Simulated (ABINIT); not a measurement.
**BP (F-43m): G0W0 with ABINIT, start to end**

How does a plane-wave GW calculation on BP (F-43m) run from the first input to the gap?

Program: ABINIT 10.8.3. Level of theory: PBE and many-body steps on it, plane waves. Results are calculated unless marked as measured.

This is a report of a sequence of runs, with most program output left out.

**1. The starting structure**

The structure is cubic, space group F-43m (No. 216). The conventional cell has a = 4.538 Å, b = 4.538 Å, c = 4.538 Å, α = 90.00°, β = 90.00°, γ = 90.00°. Nearest to B lie 4 P at 1.97 Å. Nearest to P lie 4 B at 1.97 Å. Farther neighbours are not listed.

Coordinates:

```cif
data_structure
_symmetry_space_group_name_H-M 'F-43m'
_symmetry_Int_Tables_number 216
_cell_length_a 4.5380
_cell_length_b 4.5380
_cell_length_c 4.5380
_cell_angle_alpha 90.000
_cell_angle_beta 90.000
_cell_angle_gamma 90.000
_cell_volume 93.45
loop_
_atom_site_label
_atom_site_type_symbol
_atom_site_symmetry_multiplicity
_atom_site_Wyckoff_symbol
_atom_site_fract_x
_atom_site_fract_y
_atom_site_fract_z
_atom_site_occupancy
B1 B 4 a 0.00000 0.00000 0.00000 1
P1 P 4 d 0.25000 0.25000 0.75000 1
```

The cell and positions come from the Crystallography Open Database and are kept as given unless a step says otherwise.

**2. Ground state**

This step: ABINIT 10.8.3; DFT, PBE, plane waves, norm-conserving pseudopotentials.

The ground-state density comes first.

Input file run.abi:

```
acell 3*1.0 Angstrom
rprim 
  0.000000000000 2.269000000000 2.269000000000
  2.269000000000 0.000000000000 2.269000000000
  2.269000000000 2.269000000000 0.000000000000
ntypat 2
znucl 5 15
natom 2
typat 1 2
xred 
  0.000000000000 0.000000000000 0.000000000000
  0.250000000000 0.250000000000 0.250000000000
pp_dirpath "pseudos"
pseudos "B.upf, P.upf"
ecut 34
ngkpt 8 8 8
nshiftk 1
shiftk 0 0 0
kptopt 1
chksymbreak 0
nband 9
occopt 1
tolvrs 1e-10
nstep 60
prtwf 0
indata_prefix "in"
outdata_prefix "out"
tmpdata_prefix "tmp"
```

Launch:

```console
> OMP_NUM_THREADS=1 mpirun -n 4 abinit run.abi > log
```

The job ended after 4.3 s (4 MPI ranks of Arm Neoverse V1, shared host; peak memory 0.25 GiB; 17 s of CPU time).

This step gave:

```yaml
total_energy: -269.3032 eV
gap: 1.280 eV
k_of_the_valence_top: 0, 0, 0
k_of_the_conduction_bottom: 0.375, 0.375, 0
least_direct_gap: 3.407 eV
pressure: 0.9134 GPa
```

The gap is indirect, with the least direct gap 2.13 eV higher.

The cutoff was set for levels, not for stress, so the pressure can be off by some GPa.

**3. Bands along the symmetry lines**

Levels along a band path, at the cheap level, show where the edges lie and whether the meshes to come will hold them.

Input file run.abi:

```
acell 3*1.0 Angstrom
rprim 
  0.000000000000 2.269000000000 2.269000000000
  2.269000000000 0.000000000000 2.269000000000
  2.269000000000 2.269000000000 0.000000000000
ntypat 2
znucl 5 15
natom 2
typat 1 2
xred 
  0.000000000000 0.000000000000 0.000000000000
  0.250000000000 0.250000000000 0.250000000000
pp_dirpath "pseudos"
pseudos "B.upf, P.upf"
ecut 34
iscf -2
irdden 1
kptopt 0
nkpt 50
kpt 
  0.00000000 0.00000000 0.00000000
  -0.06250000 -0.06250000 0.00000000
  -0.12500000 -0.12500000 0.00000000
  -0.18750000 -0.18750000 0.00000000
  -0.25000000 -0.25000000 0.00000000
  -0.31250000 -0.31250000 0.00000000
  -0.37500000 -0.37500000 0.00000000
  -0.43750000 -0.43750000 0.00000000
  -0.50000000 -0.50000000 0.00000000
  -0.48437500 -0.48437500 0.03125000
  -0.46875000 -0.46875000 0.06250000
  -0.45312500 -0.45312500 0.09375000
  -0.43750000 -0.43750000 0.12500000
  -0.42187500 -0.42187500 0.15625000
  -0.40625000 -0.40625000 0.18750000
  -0.39062500 -0.39062500 0.21875000
  -0.37500000 -0.37500000 0.25000000
  -0.37500000 0.00000000 0.37500000
  -0.32812500 0.00000000 0.32812500
  -0.28125000 0.00000000 0.28125000
  -0.23437500 0.00000000 0.23437500
  -0.18750000 0.00000000 0.18750000
  -0.14062500 0.00000000 0.14062500
  -0.09375000 0.00000000 0.09375000
  -0.04687500 0.00000000 0.04687500
  0.00000000 0.00000000 0.00000000
  0.00000000 0.00000000 0.06250000
  0.00000000 0.00000000 0.12500000
  0.00000000 0.00000000 0.18750000
  0.00000000 0.00000000 0.25000000
  0.00000000 0.00000000 0.31250000
  0.00000000 0.00000000 0.37500000
  0.00000000 0.00000000 0.43750000
  0.00000000 0.00000000 0.50000000
  -0.06250000 -0.03125000 0.46875000
  -0.12500000 -0.06250000 0.43750000
  -0.18750000 -0.09375000 0.40625000
  -0.25000000 -0.12500000 0.37500000
  -0.31250000 -0.15625000 0.34375000
  -0.37500000 -0.18750000 0.31250000
  -0.43750000 -0.21875000 0.28125000
  -0.50000000 -0.25000000 0.25000000
  -0.50000000 -0.28125000 0.21875000
  -0.50000000 -0.31250000 0.18750000
  -0.50000000 -0.34375000 0.15625000
  -0.50000000 -0.37500000 0.12500000
  -0.50000000 -0.40625000 0.09375000
  -0.50000000 -0.43750000 0.06250000
  -0.50000000 -0.46875000 0.03125000
  -0.50000000 -0.50000000 0.00000000
istwfk *1
nband 14
nbdbuf 5
tolwfr 1e-07
nstep 50
prtwf 0
prtvol 0
indata_prefix "in"
outdata_prefix "out"
tmpdata_prefix "tmp"
```

Run time: 4.1 s. Hardware: 4 MPI ranks; peak memory 0.24 GiB; 16 s of CPU time.

This step gave:

* gap: 1.260 eV
* k of the valence top: 0, 0, 0
* k of the conduction bottom: -0.4375, -0.4375, 0
* least direct gap: 3.407 eV

The gap is 1.260 eV, −0.020 eV from the run before at this level.

Electronic bands along the path, in eV, zero at the top of the highest filled band; v1 is the highest filled band, c1 the lowest empty one:

```csv
point,v4,v3,v2,v1,c1,c2,c3,c4
Γ,-15.46,0.00,0.00,0.00,3.41,3.41,3.41,7.36
halfway,-13.98,-3.69,-2.73,-2.73,1.82,4.96,7.71,7.71
X,-10.61,-8.58,-4.11,-4.11,1.35,1.67,12.07,12.07
halfway,-10.55,-8.46,-5.05,-3.96,1.65,3.01,11.32,11.62
U,-10.61,-8.16,-6.22,-3.50,2.16,6.00,9.71,10.59
jump to K,-10.61,-8.16,-6.22,-3.50,2.16,6.00,9.71,10.59
halfway,-13.81,-4.91,-3.87,-1.08,4.56,5.09,6.13,8.30
Γ,-15.46,0.00,0.00,0.00,3.41,3.41,3.41,7.36
halfway,-14.35,-4.84,-1.12,-1.12,4.00,4.76,4.76,9.60
L,-12.14,-9.03,-1.76,-1.76,3.78,4.72,4.72,10.13
halfway,-11.48,-8.44,-4.52,-3.11,4.19,5.20,8.29,9.77
W,-10.33,-8.05,-5.67,-5.47,5.33,6.77,7.23,7.45
halfway,-10.48,-8.36,-4.93,-4.86,2.90,3.37,10.21,10.99
X,-10.61,-8.58,-4.11,-4.11,1.35,1.67,12.07,12.07
```

**4. Empty states on the mesh, 6×6×6 mesh, 605 bands**

The sums over transitions need many empty states on a uniform mesh; this step solves for them.

Input file run.abi:

```
acell 3*1.0 Angstrom
rprim 
  0.000000000000 2.269000000000 2.269000000000
  2.269000000000 0.000000000000 2.269000000000
  2.269000000000 2.269000000000 0.000000000000
ntypat 2
znucl 5 15
natom 2
typat 1 2
xred 
  0.000000000000 0.000000000000 0.000000000000
  0.250000000000 0.250000000000 0.250000000000
pp_dirpath "pseudos"
pseudos "B.upf, P.upf"
ecut 34
ngkpt 6 6 6
nshiftk 1
shiftk 0 0 0
kptopt 1
chksymbreak 0
irdden 1
istwfk *1
nband 605
prtvol 0
optdriver 6
gwr_task "HDIAGO"
paral_kgb 0
occopt 1
indata_prefix "in"
outdata_prefix "out"
tmpdata_prefix "tmp"
```

Wall time 19 s (4 MPI ranks); peak memory 0.77 GiB.

Numbers from this step:

```yaml
gap: 1.347 eV
k_of_the_valence_top: 0, 0, 0
k_of_the_conduction_bottom: 0.5, 0.5, 0
least_direct_gap: 3.407 eV
k_points_computed: 16
lowest_point_of_the_top_converged_band_above_the_valence_top: 478.5018 eV
```

On this mesh the gap is 1.347 eV. The earlier step found 1.280 eV, so this mesh misses an edge.

**5. Screening, 6×6×6 mesh, 597 bands, screening to 598.7 eV**

The RPA dielectric matrix is built and inverted for each q.

This step: RPA screening on PBE, plane waves, norm-conserving pseudopotentials.

Changes to run.abi since step 4:

```diff
@@ -20,10 +20,11 @@
 chksymbreak 0
-irdden 1
 istwfk *1
-nband 605
-prtvol 0
-optdriver 6
-gwr_task "HDIAGO"
-paral_kgb 0
 occopt 1
+irdwfk 1
+optdriver 3
+nband 597
+ecuteps 22
+inclvkb 2
+awtr 1
+symchi 1
 indata_prefix "in"
```

Run time: 27 min. Hardware: 4 MPI ranks; peak memory 5.7 GiB; 1.8 h of CPU time.

Numbers from this step:

| Property | Result |
| --- | --- |
| ε∞ with local fields, on this mesh, along the program's q direction | 9.735 |
| the same without local fields | 10.65 |
| plasma frequency | 21.73 eV |
| plane waves in the screening matrix | 749 |

Local fields lower ε∞ by 9 %.

**6. Self-energy, 6×6×6 mesh, 597 bands, screening to 598.7 eV**

The self-energy is evaluated for the states that the input lists, and the levels follow from it, in one-shot runs by the linearised quasiparticle equation.

This step: G0W0 on PBE, plane waves, norm-conserving pseudopotentials.

Changes to run.abi since step 5:

```diff
@@ -23,8 +23,19 @@
 irdwfk 1
-optdriver 3
+optdriver 4
 nband 597
+gwcalctyp 0
+ecutsigx 34
+symsigma 1
+nkptgw 3
+kptgw 
+  0.0000000000 0.0000000000 0.0000000000
+  0.5000000000 0.5000000000 0.0000000000
+  0.5000000000 0.0000000000 0.0000000000
+bdgw 
+  2 7
+  3 6
+  3 7
 ecuteps 22
-inclvkb 2
-awtr 1
-symchi 1
+irdscr 1
+ppmodel 1
 indata_prefix "in"
```

It took 24 min on 4 MPI ranks; peak memory 6.7 GiB.

This step gave:

- G0W0 gap on the points computed: 2.099 eV
- starting gap on the mesh: 1.347 eV
- k of the valence top: 0, 0, 0
- k of the conduction bottom: 0.5, 0.5, 0
- Z at the valence top: 0.791
- Z at the conduction bottom: 0.804
- least direct G0W0 gap on the computed points: 4.299 eV

The gap on the mesh goes from 1.35 eV to 2.10 eV, a correction of +0.75 eV. The start differs from the 1.28 eV found before because the two sample other k points.

Limits: finite bands, cutoff and mesh. v1 is the top filled band, c1 the lowest empty one. Levels before and after the correction, in eV, zero at the valence-band top of each column:

```csv
,conduction bottom,valence top
Kohn-Sham,1.35,0.00
G0W0,2.10,0.00
```

```csv
,level,energy (eV)
Kohn-Sham,Γ v3-v1,0.000
Kohn-Sham,Γ c1-c3,3.407
Kohn-Sham,(0.5 0.5 0) v2-v1,-4.114
Kohn-Sham,(0.5 0.5 0) c1,1.347
Kohn-Sham,(0.5 0.5 0) c2,1.667
G0W0,Γ v3-v1,0.000
G0W0,Γ c1-c3,4.299
G0W0,(0.5 0.5 0) v2-v1,-4.269
G0W0,(0.5 0.5 0) c1,2.099
G0W0,(0.5 0.5 0) c2,2.471
```

**7. Where the time went**

Times are wall times on 4 MPI ranks of Arm Neoverse V1, shared host, good to a factor of about two.

```csv
step,time,share,memory (GiB)
ground state,4.3 s,0 %,0.25
bands along the symmetry lines,4.1 s,0 %,0.24
empty states on the mesh,19 s,1 %,0.77
screening,27 min,53 %,5.7
self-energy,24 min,46 %,6.7
```

**8. Results**

```json
{
 "PBE gap": "1.26 eV, indirect",
 "G0W0 gap on the mesh": "2.10 eV",
 "G0W0 gap over the zone (rigid shift)": "2.01 eV",
 "GW settings": "6×6×6 mesh, 597 bands, screening to 598.7 eV, Godby-Needs plasmon pole",
 "known limits": "not at the basis limit"
}
```

In words: G0W0 moves the gap on the mesh from 1.35 eV to 2.10 eV (+0.75 eV), with Z of 0.79 and 0.80 at the edges. The mesh misses the band edges by 0.09 eV in all; a rigid shift gives 2.01 eV for the zone. Local fields lower the RPA ε∞ on this mesh from 10.65 to 9.73. Only 3 of the mesh's irreducible points were corrected, so a valley elsewhere could overtake. Bands and cutoff are finite, so the gap is not at the basis limit. The miss can reach some tenths of an eV and take either sign; the mesh is an error of its own. In the G0W0 run levels were corrected at 3 k points alone, so a gap called «on the mesh» is the least over those, and an edge elsewhere would be missed. A denser mesh or path gives a starting gap of 1.26 eV: the GW mesh misses a band edge, so its gaps are not the fundamental one.

[Paths, hosts, dates, memory and timing lines, banners, echoed tables and standing remarks are left out of the program output.]

[Logs are printed without paths, hosts, clocks, repeated set-up lines and the standing remarks that a program may print on its own settings, such as how far it seeks lower states.]

[Runs of the session that timed out or met a known fault of the program may be left out.]

[Hosts, paths, dates, database ids (printed as entryN), source tags and the programs' standing remarks are cut or masked in the printed files.]

[G0W0 gaps are taken among the corrected bands and points alone; a level outside them can change the order at an edge.]

[Where the unnamed code stands beside ABINIT at settings called matched, ABINIT's density can come from a denser mesh and the files from another edition; pairs whose starting gaps differed by over 0.03 eV were left out, so agreement reads better than it is.]
